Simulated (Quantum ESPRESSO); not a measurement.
# Bands by layer and vacuum level of the (100) face of bcc Rb (6-atom slab), part 4 of 5

Aim: the bands that angle-resolved photoemission would see on the (100) face of bcc Rb (6-atom slab), and the vacuum level.

Quantum ESPRESSO 7.5; DFT, PBEsol, plane waves, ultrasoft GBRV pseudopotentials, scalar-relativistic.

So far: Set-up; Relaxation; Self-consistent run; Planar potential and vacuum level; Projected DOS and spectra.

## Step 5: Projected DOS and spectra (continued)

Table of broadened DOS, unweighted empty DOS by E, zero at the Fermi level; read off at these points:

```
E (eV)  broadened DOS, unweighted empty DOS (states/eV/cell)
 -0.93                                                5.9e-5
 -0.83                                                4.2e-4
 -0.63                                                0.0113
 -0.53                                                0.0442
 -0.33                                                 0.388
 -0.23                                                 0.880
 -0.13                                                  1.69
 -0.03                                                  2.79
  0.07                                                  4.02
  0.17                                                  5.13
  0.27                                                  5.94
  0.47                                                  6.70
  0.57                                                  7.00
  0.77                                                  8.31
  0.87                                                  9.21
  0.97                                                  10.0
  1.17                                                  11.2
  1.27                                                  11.7
  1.37                                                  12.1
  1.57                                                  12.6
  1.67                                                  12.7
  1.87                                                  12.7
  1.97                                                  12.7
  2.07                                                  13.0
  2.27                                                  14.1
  2.37                                                  14.7
  2.47                                                  15.2
  2.67                                                  15.9
  2.77                                                  16.0
  2.97                                                  15.6
  3.07                                                  15.2
```

The spectra weight each projected shell by its atomic cross section (Dirac–Hartree–Slater) and angular factor, for linear light with the analyser at 0° from the polarisation. Broadening, on top of any smearing of the DOS itself: a Gaussian of 0.3 eV and a Lorentzian of 0.1 eV plus 0.05 times the binding energy (full widths), Fermi edge at 300 K. Each atom is damped by exp[−depth/(λ cos θ)], θ = 30° from the normal, λ from the universal curve. Curves are cut 10 eV under the photon energy, above any shell that the free atom's threshold puts out of reach, or at the lower edge of the window: 11.2 eV at 21.2 eV, 29.6 eV at 100 eV, 29.6 eV at 250 eV, 29.6 eV at 1486.7 eV and 29.6 eV at 5950 eV. A star in tables and legends marks shells that hold the states left over by the projection (0.4 % of the filled ones), a stand-in for orbitals that the files don't project on. Dipole terms alone, which is rough above 3 keV; no background, satellites or final-state effects.

Share of each shell in the spectrum's area (%), by photon energy:

```csv
shell,21.2 eV,100 eV,250 eV,1486.7 eV,5950 eV
Rb 4s,0.0,53.5,26.6,24.3,43.6
Rb 5s,38.4,2.3,0.9,0.7,1.3
Rb 4p,0.0,44.1,72.3,74.9,55.1
Rb 5p*,5.0,0.0,0.0,0.0,0.0
Rb 4d,56.6,0.1,0.2,0.0,0.0
```

At the Fermi level the DOS is 5.50 states/eV a cell, and on the broadened curves Rb 5s holds 53 % of the total there.

## Step 6: Bands by layer

The bands are solved at chosen points on the fixed potential, and their plane-wave coefficients give each state's share by layer.

The input, bands.in:

```
&control
  calculation = 'bands'
  prefix = 'pes'
  outdir = './tmp'
  pseudo_dir = './pp'
  verbosity = 'high'
/
&system
  ibrav = 0
  nat = 6
  ntyp = 1
  ecutwfc = 40.0
  ecutrho = 200.0
  occupations = 'smearing'
  nbnd = 55
  smearing = 'fd'
  degauss = 0.00367
/
&electrons
  conv_thr = 3.6e-08
  mixing_beta = 0.3
  electron_maxstep = 120
  mixing_mode = 'local-TF'
  diago_full_acc = .true.
/
ATOMIC_SPECIES
Rb 85.4678 rb_pbesol_v1.uspp.F.UPF
CELL_PARAMETERS angstrom
 5.605000010 0.000000000 0.000000000
 0.000000000 5.605000010 0.000000000
 0.000000000 0.000000000 30.012499430
ATOMIC_POSITIONS crystal
Rb 1.000000000 1.000000000 0.733444420
Rb 0.500000000 0.500000000 0.640066660
Rb 1.000000000 1.000000000 0.546688900
Rb 0.500000000 0.500000000 0.453311140
Rb 1.000000000 1.000000000 0.359933380
Rb 0.500000000 0.500000000 0.266555620
K_POINTS crystal
48
 0.50000000 0.50000000 0.00000000 1
 0.47500000 0.47500000 0.00000000 1
 0.45000000 0.45000000 0.00000000 1
 0.42500000 0.42500000 0.00000000 1
 0.40000000 0.40000000 0.00000000 1
 0.37500000 0.37500000 0.00000000 1
 ! [... 40 more points ...]
 0.50000000 0.42857143 0.00000000 1
 0.50000000 0.46428571 0.00000000 1
```

On the command line:

```sh
> OMP_NUM_THREADS=1 mpirun -n 4 pw.x -nk 4 -in bands.in > bands.out
```

What it wrote:

```text
[banner, memory and clock lines left out]
Program PWSCF v.7.5 starts

          URL

     Atomic positions and unit cell read from directory:
     ./tmp/pes.save/

     Message from routine setup:
     using ibrav=0 with symmetry is DISCOURAGED, use correct ibrav instead

     G-vector sticks info

     bravais-lattice index     =            0
     lattice parameter (alat)  =      10.5919  a.u.
     unit-cell volume          =    6362.8253 (a.u.)^3
     number of atoms/cell      =            6
     number of atomic types    =            1
     number of electrons       =        54.00
     number of Kohn-Sham states=           55
     kinetic-energy cutoff     =      40.0000  Ry
     charge density cutoff     =     200.0000  Ry
     Exchange-correlation= SLA  PW   PSX  PSC
                           (   1   4  10   8   0   0   0)

     celldm(1)=  10.591915  celldm(2)=   0.000000  celldm(3)=   0.000000
     celldm(4)=   0.000000  celldm(5)=   0.000000  celldm(6)=   0.000000

     crystal axes: (cart. coord. in units of alat)
               a(1) = (   1.000000   0.000000   0.000000 )
               a(2) = (   0.000000   1.000000   0.000000 )
               a(3) = (   0.000000   0.000000   5.354594 )

     reciprocal axes: (cart. coord. in units 2 pi/alat)
               b(1) = (  1.000000  0.000000  0.000000 )
               b(2) = (  0.000000  1.000000  0.000000 )
               b(3) = (  0.000000  0.000000  0.186756 )

     PseudoPot. # 1 for Rb read from file:
     ./pp/rb_pbesol_v1.uspp.F.UPF
     Pseudo is Ultrasoft + core correction, Zval =  9.0
     Generated by new atomic code, or converted to UPF format
     Using radial grid of  881 points,  6 beta functions with:
                l(1) =   0
                l(2) =   0
                l(3) =   1
                l(4) =   1
                l(5) =   2
                l(6) =   2
     Q(r) pseudized with  8 coefficients,  rinner =    1.900   1.900   1.900
                                                       1.900   1.900

     atomic species   valence    mass     pseudopotential
     Rb                9.00    85.46780     Rb( 1.00)

     16 Sym. Ops., with inversion, found ( 8 have fractional translation)

                                    s                        frac. trans.

      isym =  1     identity

 cryst.   s( 1) = (     1          0          0      )
                  (     0          1          0      )
                  (     0          0          1      )

 cart.    s( 1) = (  1.0000000  0.0000000  0.0000000 )
                  (  0.0000000  1.0000000  0.0000000 )
                  (  0.0000000  0.0000000  1.0000000 )

      isym =  2     180 deg rotation - cart. axis [0,0,1]

 cryst.   s( 2) = (    -1          0          0      )
                  (     0         -1          0      )
                  (     0          0          1      )

 cart.    s( 2) = ( -1.0000000  0.0000000  0.0000000 )
                  (  0.0000000 -1.0000000  0.0000000 )
                  (  0.0000000  0.0000000  1.0000000 )

      isym =  3     180 deg rotation - cart. axis [0,1,0]

 cryst.   s( 3) = (    -1          0          0      )    f =(  0.5000000 )
                  (     0          1          0      )       (  0.5000000 )
                  (     0          0         -1      )       ( -0.0000000 )

 cart.    s( 3) = ( -1.0000000  0.0000000  0.0000000 )    f =(  0.5000000 )
                  (  0.0000000  1.0000000  0.0000000 )       (  0.5000000 )
                  (  0.0000000  0.0000000 -1.0000000 )       ( -0.0000002 )

      isym =  4     180 deg rotation - cart. axis [1,0,0]

 cryst.   s( 4) = (     1          0          0      )    f =(  0.5000000 )
                  (     0         -1          0      )       (  0.5000000 )
                  (     0          0         -1      )       ( -0.0000000 )

 cart.    s( 4) = (  1.0000000  0.0000000  0.0000000 )    f =(  0.5000000 )
                  (  0.0000000 -1.0000000  0.0000000 )       (  0.5000000 )
                  (  0.0000000  0.0000000 -1.0000000 )       ( -0.0000002 )

      isym =  5     180 deg rotation - cart. axis [1,1,0]

 cryst.   s( 5) = (     0          1          0      )    f =(  0.5000000 )
                  (     1          0          0      )       (  0.5000000 )
                  (     0          0         -1      )       ( -0.0000000 )

 cart.    s( 5) = (  0.0000000  1.0000000  0.0000000 )    f =(  0.5000000 )
[...]
isym =  6     180 deg rotation - cart. axis [1,-1,0]

 cryst.   s( 6) = (     0         -1          0      )    f =(  0.5000000 )
[...]
cart.    s( 6) = (  0.0000000 -1.0000000  0.0000000 )    f =(  0.5000000 )
[...]
isym =  7      90 deg rotation - cart. axis [0,0,-1]

 cryst.   s( 7) = (     0         -1          0      )
                  (     1          0          0      )
                  (     0          0          1      )

 cart.    s( 7) = (  0.0000000  1.0000000  0.0000000 )
[...]
isym =  8      90 deg rotation - cart. axis [0,0,1]

 cryst.   s( 8) = (     0          1          0      )
[...]
cart.    s( 8) = (  0.0000000 -1.0000000  0.0000000 )
[...]
isym =  9     inversion

 cryst.   s( 9) = (    -1          0          0      )    f =(  0.5000000 )
[...]
k(    5) = (   0.4000000   0.4000000   0.0000000), wk =   0.0416667
        k(    6) = (   0.3750000   0.3750000   0.0000000), wk =   0.0416667
        k(    7) = (   0.3500000   0.3500000   0.0000000), wk =   0.0416667
        k(    8) = (   0.3250000   0.3250000   0.0000000), wk =   0.0416667
        k(    9) = (   0.3000000   0.3000000   0.0000000), wk =   0.0416667
        k(   10) = (   0.2750000   0.2750000   0.0000000), wk =   0.0416667
[...]
cryst. coord.
[...]
k(   44) = (   0.5000000   0.3214286   0.0000000), wk =   0.0416667
        k(   45) = (   0.5000000   0.3571429   0.0000000), wk =   0.0416667
        k(   46) = (   0.5000000   0.3928571   0.0000000), wk =   0.0416667
        k(   47) = (   0.5000000   0.4285714   0.0000000), wk =   0.0416667
        k(   48) = (   0.5000000   0.4642857   0.0000000), wk =   0.0416667

     Dense  grid:   304043 G-vectors     FFT dimensions: (  48,  48, 256)

     Smooth grid:   217493 G-vectors     FFT dimensions: (  48,  48, 240)

     Dynamical RAM for                 wfc:      22.81 MB

     Dynamical RAM for     wfc (w. buffer):      22.81 MB

     Dynamical RAM for           str. fact:       4.64 MB

     Dynamical RAM for           local pot:       0.00 MB

     Dynamical RAM for          nlocal pot:      44.79 MB

     Dynamical RAM for                qrad:       1.14 MB

     Dynamical RAM for          rho,v,vnew:      27.42 MB

     Dynamical RAM for           G-vectors:      19.06 MB

     Dynamical RAM for          h,s,v(r/c):       0.55 MB

     Dynamical RAM for          <psi|beta>:       0.09 MB

     Dynamical RAM for                 psi:      45.62 MB

     Dynamical RAM for                hpsi:      45.62 MB

     Dynamical RAM for                spsi:      45.62 MB

     Dynamical RAM for      wfcinit/wfcrot:      45.69 MB

     Dynamical RAM for           addusdens:     226.17 MB

     The potential is recalculated from file :
     ./tmp/pes.save/charge-density

     negative rho (up, down):  3.963E-01 0.000E+00
     Starting wfcs are   60 randomized atomic wfcs

     Band Structure Calculation
     Davidson diagonalization with overlap

     Computing kpt #:     1  of    12 on this pool

     Computing kpt #:     2  of    12 on this pool

     Computing kpt #:     3  of    12 on this pool

     Computing kpt #:     4  of    12 on this pool

     Computing kpt #:     5  of    12 on this pool

     Computing kpt #:     6  of    12 on this pool

     Computing kpt #:     7  of    12 on this pool

     Computing kpt #:     8  of    12 on this pool

     Computing kpt #:     9  of    12 on this pool

     Computing kpt #:    10  of    12 on this pool
     c_bands:  1 eigenvalues not converged

     Computing kpt #:    11  of    12 on this pool

     Computing kpt #:    12  of    12 on this pool

     ethr =  6.67E-11,  avg # of iterations = 64.3

     End of band structure calculation

          k = 0.5000 0.5000 0.0000 ( 27104 PWs)   bands (ev):

   -28.8934 -28.8934 -28.6004 -28.6004 -28.5785 -28.5785 -12.9898 -12.9898
   -12.9765 -12.9765 -12.9765 -12.9765 -12.7390 -12.7390 -12.7010 -12.7010
   -12.6917 -12.6917 -12.6711 -12.6711 -12.6639 -12.6639 -12.6478 -12.6478
     0.5977   0.5977   0.9648   0.9648   1.0854   1.0854   1.2223   1.2223
     1.4450   1.4450   1.4721   1.4721   1.8499   1.8499   2.2734   2.2734
     2.5893   2.5893   2.6096   2.6096   2.7832   2.7832   3.3653   3.3653
     3.9311   3.9311   4.3108   4.3108   4.5218   4.5218   4.5801

          k = 0.4750 0.4750 0.0000 ( 27156 PWs)   bands (ev):

   -28.8934 -28.8934 -28.6004 -28.6004 -28.5785 -28.5785 -12.9898 -12.9898
   -12.9764 -12.9764 -12.9764 -12.9764 -12.7388 -12.7386 -12.7027 -12.7009
   -12.6923 -12.6898 -12.6711 -12.6710 -12.6638 -12.6634 -12.6480 -12.6478
     0.5301   0.6052   0.8711   0.9704   1.0871   1.1526   1.2243   1.3092
[...]
3.9389   3.9432   4.2093   4.3172   4.4909   4.5264   4.5486

          k = 0.4500 0.4500 0.0000 ( 27123 PWs)   bands (ev):

[...]
3.9535   3.9793   4.0506   4.2918   4.3856   4.5402   4.5550

          k = 0.4250 0.4250 0.0000 ( 27115 PWs)   bands (ev):

[...]
3.9110   3.9324   4.0456   4.1868   4.4165   4.5225   4.5629

          k = 0.4000 0.4000 0.0000 ( 27121 PWs)   bands (ev):

[...]
3.8195   3.8901   4.1395   4.1663   4.4442   4.4810   4.5939

          k = 0.3750 0.3750 0.0000 ( 27147 PWs)   bands (ev):

[...]
3.8439   3.9996   4.1869   4.2669   4.3555   4.5602   4.6321

          k = 0.3500 0.3500 0.0000 ( 27135 PWs)   bands (ev):

[...]
4.0104   4.1131   4.2046   4.2951   4.4244   4.6440   4.6753

          k = 0.3250 0.3250 0.0000 ( 27121 PWs)   bands (ev):

[...]
4.0977   4.1366   4.2715   4.3414   4.5989   4.7146   4.7187

          k = 0.3000 0.3000 0.0000 ( 27141 PWs)   bands (ev):

[...]
4.0643   4.1091   4.4182   4.4533   4.7494   4.7556   4.7678

          k = 0.2750 0.2750 0.0000 ( 27161 PWs)   bands (ev):

[...]
3.9981   4.0957   4.5504   4.5575   4.6979   4.7321   4.7501

[...]
k = 0.5000 0.3214 0.0000 ( 27142 PWs)   bands (ev):

[...]
3.9763   3.9763   4.0354   4.0354   4.2933   4.2933   4.6088

          k = 0.5000 0.3571 0.0000 ( 27146 PWs)   bands (ev):

[...]
4.0037   4.0037   4.0239   4.0239   4.2775   4.2775   4.6464

          k = 0.5000 0.3929 0.0000 ( 27112 PWs)   bands (ev):

[...]
4.0041   4.0041   4.0687   4.0687   4.3292   4.3292   4.6719

          k = 0.5000 0.4286 0.0000 ( 27146 PWs)   bands (ev):

[...]
3.9692   3.9692   4.1587   4.1587   4.4213   4.4213   4.6562

          k = 0.5000 0.4643 0.0000 ( 27168 PWs)   bands (ev):

[...]
-12.9765 -12.9765 -12.9763 -12.9763 -12.7387 -12.7387 -12.7019 -12.7019
   -12.6909 -12.6909 -12.6710 -12.6710 -12.6636 -12.6636 -12.6479 -12.6479
     0.5649   0.5649   0.9136   0.9136   1.1228   1.1228   1.2732   1.2732
     1.3571   1.3571   1.5535   1.5535   1.8332   1.8332   2.2580   2.2580
     2.5564   2.5564   2.6698   2.6698   2.7877   2.7877   3.3934   3.3934
     3.9413   3.9413   4.2554   4.2554   4.5122   4.5122   4.5928

     XML data file, pseudopotentials, collected wavefunctions

                                        0.00s GPU  (     996 calls)
```

Run time: 6.1 min. Hardware: 4 MPI ranks of Arm Neoverse V2, shared host; 25 min of CPU time.

A(k,E), total over k along the path and E. Zero: Fermi level.

Ten even steps from '0' (0.0 eV⁻¹) to '9' (13.2 eV⁻¹), each cell a mean:
```
234323345899998765445544455432
222344445678999999987654223222
765445666543333334346677644567
444565443222222233433334666444
667655554444444433233233357766
875554432211111233222222223478
333211111111111112322222333343
001211111111111111123333432100
000011111100000111122221000000
000000121111111111100000000000
000000001112221110000000000000
000000000000000000000000000000
000000000000000000000000000000
000000000000000000000000000000
000000000000000000000000000000
000000000000000000000000000000
000000000000000000000000000000
000000000000000000000000000000
000000000000000000000000000000
000000000000000000000000000000
000000000000000000000000000000
000000000000000000000000000000
```
Columns: k along the path (Å⁻¹) from 0 to 1.91; rows upwards: E (eV) from -7.7 to 3.7.

[end of part 4 of 5]

[Logs are printed without paths, hosts, clocks, repeated set-up lines and the standing remarks that a program may print on its own settings, such as how far it seeks lower states.]

[Hosts, paths, dates, database ids (printed as entryN), source tags and the programs' standing remarks are cut or masked in the printed files.]

[Maps of the electrostatic potential energy from the unnamed code leave out the sawtooth potential of an applied field or a dipole correction, so their vacuum need not be flat; work functions include it.]
